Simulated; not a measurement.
# GaN (P6_3mc): Lu_Ga, q = 0, part 2 of 2

How does the lattice of GaN (P6_3mc) respond to Lu_Ga at charge 0, and which states lie at the filling edge? The model is a cell of 72 host atoms with 1 Ga taken out and 1 Lu put in.

Plane-wave PAW DFT, r2SCAN; relaxation and single points of a defect supercell.

So far: The structure; Relaxing the atoms, r2SCAN.

## Step 2: Relaxing the atoms, r2SCAN (continued)

Level of this step: plane-wave PAW DFT, r2SCAN; relaxation of all atoms of a defect supercell; PAW set soft_1.

Relaxation path:

```tsv
step	energy less that of the first step (eV)	largest force component (eV/Å)
1	0.0000	7.0029
2	-3.0019	1.5556
3	-3.5911	0.2350
4	-3.6049	0.0346
5	-3.6055	0.0067
```

The atoms that moved most (Å, from the sites as typed, ahead of the random displacement, the mean shift of all atoms taken out):

```tsv
atom	dx	dy	dz	length
N35	0.148	-0.085	-0.069	0.184
N43	-0.007	0.168	-0.067	0.181
N11	-0.147	-0.078	-0.068	0.180
N40	0.004	-0.002	0.168	0.168
Ga33	0.039	-0.023	-0.038	0.059
Ga37	0.017	-0.010	0.051	0.054
Ga45	0.002	0.015	0.050	0.052
Ga13	-0.011	-0.009	0.050	0.052
```

The largest force component ends at 0.0067 eV/Å, within the tolerance of 0.02 eV/Å. The energy fell by 3.61 eV, counted from the randomly displaced start.

Neighbours of Lu34 at the end:

```tsv
atom	distance (Å)
N35	2.116
N11	2.123
N43	2.123
N40	2.141
N36	3.174
Ga58	3.208
Ga26	3.209
Ga41	3.213
Ga9	3.214
Ga33	3.214
Ga66	3.214
Ga2	3.216
Ga42	3.222
Ga10	3.222
Ga37	3.242
Ga45	3.244
```

## Step 3: Single point on the relaxed structure

The relaxed structure is kept and the sampling changed to a 2×2×2 shifted mesh. This run also reports how far each state near the gap is spread.

The sampling is now a 2×2×2 shifted mesh.

Input file q0.point/input.yaml:

```yaml
crystal:
  checkpoint: "../q0.relax.run"
  host: checkpoint
basis:
  ecutwfc: 500
  xc_grid: 2
hamiltonian:
  xc: r2scan
  pseudopotentials: { kind: paw, paw: { folder: soft_1 } }
kpoints:
  mp_grid: { grid: [2, 2, 2], shift: [0.5, 0.5, 0.5] }
scf:
  occupations: { method: fermi_dirac, width: 0.01 }
  max_iter: 60
output:
  forces: true
  eigenvalues: true
  charged_corrections:
    epsilon: [5.83, 5.83, 6.02]
    static_epsilon: [10.1, 10.1, 11.19]
    defect_position: [0.444444, 0.555556, 0.499553]
  eigenstates: { localisation: true }
  populations: true
  band_densities: [{ bands: [v1, v1] }, { bands: [c1, c1] }]
  write_density: true
  write_potential: true
  volumetric_format: npy
  elf: true
checkpoint:
  read: "../q0.relax.run"
  write: "../q0.point.run"
  compress: false
  write_wavefunctions: false
  write_every: 100000
```

On the command line:

```
$ dft run input.yaml --threads 4 --pin off --max-ram 15073MiB --backend cpu --events-out ev --progress --plain --runs-dir out
```

Numbers of over 12 decimals in the logs are rounded to 6 here.

The log of the run:

```text
[...]
crystal.checkpoint: the structure is that of <dir>, a `relax` run, at its step 5: its result, under r2scan at a charge of 0 e; 72 atoms read, 0 with a starting moment; crystal.structure_sha256 for this input is
Lu: projections on atomic orbitals take those of the free atom [Kr 4d10] 4f14 5s2 5p6 5d1 6s2, of charge +0.00 (hamiltonian.pseudopotentials.projection_atoms); the dataset's partial waves leave at most 4.6e-5 of an orbital's norm unspanned inside its sphere
[...]
Crystal: 72 atoms, lattice volume = 818.845 Å³
Basis set: ecut = 500 eV, 20899 PW (Γ), exchange–correlation on 144×144×160 points (8 copies of the dense FFT grid, shifted against one another)
Bands: 402, of which v1, the nominal top of the filled ones, is band 330 counted from 1 (329 counted from 0)
Symmetry: 1 space group operations
[...]
k-points: 4 of 8 (time reversal used)
[...]
Stability of the state it starts from, as read at its close in the unpolarized treatment: not read negative (Ritz values of 1 − χ₀K, real part plus size of imaginary part, from 1.1 to 1.3, by its mixing steps under no symmetry)
[...]
SCF iter   8: F=-161305.398492 eV  HF=-161305.398492 eV  |F-HF|=4.51e-9  |Δ(HF+E_count)|=   3.35e-8  Δρ=2.31e-6  dr2=2.68e-8  dr2_τ=2.17e-9  ethr=1.52e-11  ⟨swp⟩=11.0  Hψ=15083  notcnv=0
SCF 1 converged in 8 iterations: F = -161305.398492 eV  dr2 = 2.68e-8
[...]
SCF converged after 8 iterations
Free energy (F): -161305.398492 eV
[...]
Internal energy: -161305.398492 eV  (E = F + TS)
E sigma→0 (E₀):  -161305.398492 eV
Fermi energy:    11.307880 eV
[...]
--- Forces (eV/Å), atoms counted from 1 ---
  atom   1  Ga    -0.01281976     0.00602519     0.00698226
  atom   2  Ga     0.02681379     0.03561258     0.00620560
  [... 7 atoms left out ...]
  atom  10  Ga    -0.01326130    -0.00649308     0.01321384
  atom  11  N      0.06170037    -0.05819244     0.04082787
  [... 22 atoms left out ...]
  atom  34  Lu    -0.11363876     0.06609376    -0.08462800
  atom  35  N      0.04526912    -0.02654695    -0.00835032
  atom  36  N     -0.01884327     0.01387411     0.01247013
  [... 3 atoms left out ...]
  atom  40  N     -0.01043837    -0.00032348     0.02657510
  [... 1 atom left out ...]
  atom  42  Ga    -0.00526502     0.01555195     0.01603181
  atom  43  N      0.08685560    -0.03746715     0.04108065
  [... 14 atoms left out ...]
  atom  58  Ga    -0.00043222    -0.01687355     0.00240699
  [... 7 atoms left out ...]
  atom  66  Ga    -0.02236966    -0.03857915     0.00283504
  [... 6 atoms left out ...]
  max |Σ_I F_I| component: 2.02e-3 eV/Å
--- Band table (eV) ---
[...]
[... further k-points left out ...]
--- Löwdin populations: 72 sites ---
  site symbol       q [e]
     0     Ga     12.1483
     1     Ga     12.1576
  [... 7 atoms left out ...]
     9     Ga     12.1569
    10      N      5.8024
  [... 22 atoms left out ...]
    33     Lu     24.1142
    34      N      5.8019
    35      N      5.8183
  [... 3 atoms left out ...]
    39      N      5.8061
  [... 1 atom left out ...]
    41     Ga     12.1569
    42      N      5.8025
  [... 14 atoms left out ...]
    57     Ga     12.1574
  [... 7 atoms left out ...]
    65     Ga     12.1577
  [... 6 atoms left out ...]
  spilling = 0.001727 (of n_electrons = 660.000000)
--- Band densities, each state counted as filled ---
  window                                       electrons  max residual (eV)  cut levels
  bands: [v1, v1]                               2.000000             1.9e-9           0
  bands: [c1, c1]                               2.000000             2.8e-4           0
```

The job ended after 4.6 min (4 threads of Arm Neoverse V1, shared host; peak memory 7.3 GiB).

Under r2SCAN at a 2×2×2 shifted mesh the largest force component on this structure is 0.11 eV/Å, so it isn't at rest in these settings.

States next to the filling edge at the first k-point, on the run's own zero (eigenstates.tsv). The participation number counts the atoms that a state is spread over, of 72; bands count from 0.

```tsv
spin	band	energy (eV)	occupation	participation	largest share on	share
both	324	9.095	2.00	45.2	N39	0.05
both	325	9.171	2.00	41.9	N44	0.04
both	326	9.223	2.00	32.5	N40	0.07
both	327	9.311	2.00	30.0	N35	0.10
both	328	9.408	2.00	46.8	N51	0.04
both	329	9.459	2.00	36.0	N35	0.07
both	330	13.629	0.00	68.8	N19	0.02
both	331	14.351	0.00	59.0	Lu34	0.04
both	332	14.429	0.00	60.0	N36	0.03
both	333	14.569	0.00	60.4	Lu34	0.05
both	334	14.675	0.00	61.7	Lu34	0.04
```

Under r2SCAN at the first k-point of a 2×2×2 shifted mesh, the highest filled state is spread over 36 of 72 atoms, and the lowest empty one, 4.17 eV above it, is spread over 69 of 72 atoms.

Valence electrons by atom (Löwdin), nearest atoms first, with the excess over far atoms of the same element, which can also hold differences between inequivalent host sites (the log counts sites from 0):

```tsv
atom	distance from the centre (Å)	electrons	excess
Lu34	0.03	24.114	-
N40	2.12	5.806	-0.015
N43	2.12	5.803	-0.019
N11	2.13	5.802	-0.019
N35	2.13	5.802	-0.019
N36	3.20	5.818	-0.003
Ga42	3.21	12.157	0.010
Ga66	3.21	12.158	0.011
```

Smooth density of the highest filled band in the ac plane at fractional y = 0.556, through the centre, with atoms of Ga and N and Lu within 0.45 Å of it.

Values in units of 1e-2 Å⁻³, 13 rows by 16 columns, each cell a mean:
```
0.2 0.2 0.1 0.1 0.4 0.3 0.1 0.2 0.1 0.4 0.4 0.1 0.3 0.1 0.3 0.5
0.1 0.0 0.0 0.1 0.2 0.1 0.0 0.0 0.0 0.1 0.1 0.0 0.0 0.0 0.1 0.2
0.0 0.0 0.0 0.0 0.0 0.0 0.0 0.0 0.0 0.0 0.0 0.0 0.0 0.0 0.0 0.0
0.3 0.9 1.2 0.3 0.0 0.1 0.8 0.9 0.5 0.0 0.1 0.6 1.0 1.0 0.1 0.0
0.3 0.8 0.7 0.2 0.0 0.1 0.3 0.2 0.2 0.0 0.1 0.5 0.6 0.7 0.1 0.0
0.0 0.0 0.0 0.0 0.0 0.1 0.4 0.1 0.3 0.1 0.0 0.0 0.0 0.0 0.0 0.0
0.2 0.7 0.5 0.1 0.1 0.3 1.2 1.8 0.5 0.4 0.2 0.1 1.0 0.3 0.3 0.3
0.2 0.0 0.0 0.1 0.2 0.3 0.1 0.1 0.3 0.5 0.3 0.1 0.0 0.1 0.4 0.4
0.0 0.0 0.0 0.0 0.0 0.0 0.0 0.0 0.0 0.1 0.0 0.0 0.0 0.0 0.0 0.0
0.2 0.2 0.6 0.3 0.0 0.2 0.5 0.4 0.5 0.1 0.1 0.4 0.3 0.4 0.1 0.0
1.0 2.9 3.4 0.8 0.1 0.5 3.3 3.4 1.9 0.2 0.2 2.0 2.9 3.1 0.4 0.1
0.2 0.3 0.2 0.1 0.0 0.1 0.2 0.1 0.2 0.0 0.0 0.2 0.2 0.3 0.1 0.0
0.0 0.4 0.3 0.0 0.1 0.1 0.2 0.6 0.1 0.1 0.1 0.1 0.6 0.2 0.0 0.1
```
Columns run along a (9.5 Å), rows up along c (10.4 Å). Atoms in or near the plane, at fractional coordinates: Ga at (0.11, 0.50), N at (0.11, 0.19), Ga at (0.11, 0.00), N at (0.11, 0.69), Lu at (0.44, 0.50), N at (0.44, 0.19), Ga at (0.44, 0.00), N at (0.44, 0.70), Ga at (0.78, 0.50), N at (0.78, 0.19), Ga at (0.78, 0.00), N at (0.78, 0.69).

Smooth density of the lowest empty band in the ac plane at fractional y = 0.556, through the centre, with atoms of Ga and N and Lu within 0.45 Å of it.

Values in units of 1e-2 Å⁻³, 13 rows by 16 columns, each cell a mean:
```
 0.1  0.1  0.1  0.1  0.1  0.1  0.2  0.1  0.2  0.1  0.1  0.1  0.1  0.2  0.1  0.1
 0.1  0.2  0.2  0.1  0.1  0.1  0.1  0.1  0.1  0.1  0.1  0.1  0.2  0.2  0.1  0.1
 0.2  0.1  0.1  0.2  0.3  0.1  0.1  0.2  0.1  0.2  0.3  0.1  0.1  0.1  0.3  0.4
 0.2  1.8  1.6  0.1  0.2  0.1  1.1  2.1  0.4  0.2  0.2  0.5  2.2  0.9  0.1  0.3
 0.1  1.3  1.2  0.1  0.2  0.1  0.3  0.5  0.1  0.1  0.1  0.4  1.6  0.7  0.1  0.2
 0.2  0.2  0.2  0.3  0.3  0.2  0.1  0.1  0.1  0.2  0.2  0.2  0.1  0.2  0.3  0.2
 0.2 -0.2 -0.1  0.2  0.1  0.1  0.2  0.6  0.1  0.1  0.1  0.2 -0.4  0.1  0.1  0.1
 0.1  0.2  0.2  0.1  0.0  0.0  0.1  0.1  0.1  0.0  0.0  0.1  0.2  0.1  0.1  0.1
 0.2  0.1  0.1  0.1  0.2  0.2  0.1  0.1  0.1  0.2  0.2  0.1  0.1  0.1  0.2  0.2
 0.1  0.4  0.4  0.1  0.4  0.2  0.3  0.6  0.1  0.3  0.3  0.1  0.5  0.2  0.2  0.3
 0.2  2.1  1.8  0.1  0.2  0.1  1.5  2.8  0.5  0.1  0.1  0.5  2.5  1.2  0.1  0.1
 0.1  0.3  0.3  0.1  0.2  0.1  0.2  0.3  0.1  0.2  0.2  0.1  0.4  0.2  0.1  0.2
 0.3 -0.1  0.0  0.2  0.1  0.2  0.2 -0.3  0.3  0.2  0.1  0.2 -0.3  0.2  0.2  0.2
```
Columns run along a (9.5 Å), rows up along c (10.4 Å). Atoms in or near the plane, at fractional coordinates: Ga at (0.11, 0.50), N at (0.11, 0.19), Ga at (0.11, 0.00), N at (0.11, 0.69), Lu at (0.44, 0.50), N at (0.44, 0.19), Ga at (0.44, 0.00), N at (0.44, 0.70), Ga at (0.78, 0.50), N at (0.78, 0.19), Ga at (0.78, 0.00), N at (0.78, 0.69).

Valence density in the ac plane at fractional y = 0.556, through the centre, with atoms of Ga and N and Lu within 0.45 Å of it. It is the smooth field of the valence electrons, not physical close to the nuclei.

Values in e/Å³, 13 rows by 16 columns, each cell a mean:
```
 1  6  5  0  0  0  3  7  1  0  0  1  8  2  0  0
 0  0  0  0  0  0  0  0  0  0  0  0  0  0  0  0
 0  0  0  0  0  0  0  0  0  0  0  0  0  0  0  0
 1  2  2  1  0  0  2  3  1  0  0  1  3  2  0  0
 0  2  2  0  0  0  1  2  1  0  0  1  2  1  0  0
 0  2  1  0  0  0  2  5  1  0  0  0  2  1  0  0
 1 17 11  0  0  1 12 28  4  0  0  2 22  5  0  0
 0  1  1  0  0  0  1  2  1  0  0  0  1  0  0  0
 0  0  0  0  0  0  0  0  0  0  0  0  0  0  0  0
 0  1  1  0  0  0  1  1  1  0  0  0  1  1  0  0
 1  3  3  1  0  0  2  3  1  0  0  1  3  2  0  0
 0  1  1  0  0  0  1  1  0  0  0  0  1  1  0  0
 1 12  9  0  0  0  5 16  1  0  0  1 16  4  0  0
```
Columns run along a (9.5 Å), rows up along c (10.4 Å). Atoms in or near the plane, at fractional coordinates: Ga at (0.11, 0.50), N at (0.11, 0.19), Ga at (0.11, 0.00), N at (0.11, 0.69), Lu at (0.44, 0.50), N at (0.44, 0.19), Ga at (0.44, 0.00), N at (0.44, 0.70), Ga at (0.78, 0.50), N at (0.78, 0.19), Ga at (0.78, 0.00), N at (0.78, 0.69).

From the caveats of place-levels on the r2SCAN run of this state at a 2×2×2 shifted mesh, each cut to its opening words:

- charge 0: its displacements don't fall off away from the defect: farther atoms stand 0.011 Å off the host's places

## Step 4: What came out

```json
{"charge": "0", "total moment": "none, the run has no spin polarisation", "energy gained in the first finished relaxation of this state as set up": "3.61 eV, from the randomly displaced start", "largest displacement from the ideal sites": "0.18 Å", "neighbours of Lu34": "N 2.12, N 2.12, N 2.12, N 2.14, N 3.17, Ga 3.21, Ga 3.21, Ga 3.21, Ga 3.21, Ga 3.21, Ga 3.21, Ga 3.22, Ga 3.22, Ga 3.22 Å", "move of Lu34 off its site": "0.02 Å", "highest filled state at the first k-point": "spread over 36 of 72 atoms", "lowest empty state at the first k-point": "4.17 eV above it, spread over 69 of 72 atoms"}
```

What this shows: At charge 0 the cell relaxes by 3.61 eV from its start (a figure that depends in part on that start) in its first finished relaxation; after the last one (r2SCAN) atoms stand up to 0.18 Å from the ideal sites; at the first k-point the highest filled state is spread over 36 of 72 atoms and the lowest empty one lies 4.17 eV above it. place-levels (r2SCAN) holds charge 0 at 0 μB, and puts (+1/0) at 0.00 eV (with band filling) and (0/−1) at 2.37 eV (with band filling) above the valence top, with a gap of 2.35 eV. The energy fell by 3.606 eV from the randomly displaced start; against the sites as typed, N35 ends farthest off, by 0.18 Å, once the mean shift is taken out. Limits: r2SCAN makes the gap too small and tends to spread out bound carriers; spin–orbit coupling, which can matter with heavy atoms, is left out; force components of up to 0.11 eV/Å remain in a run at the final settings.

[Logs are printed without paths, hosts, clocks, repeated set-up lines and the standing remarks that a program may print on its own settings, such as how far it seeks lower states.]

[Hosts, paths, dates, database ids (printed as entryN), source tags and the programs' standing remarks are cut or masked in the printed files.]

[A defect's name tells the site on which it was built; relaxed atoms can leave that site.]

[For some hosts the program warned that the k-mesh of the response run may be too coarse for force constants and the static dielectric constant; such warnings are not shown here.]
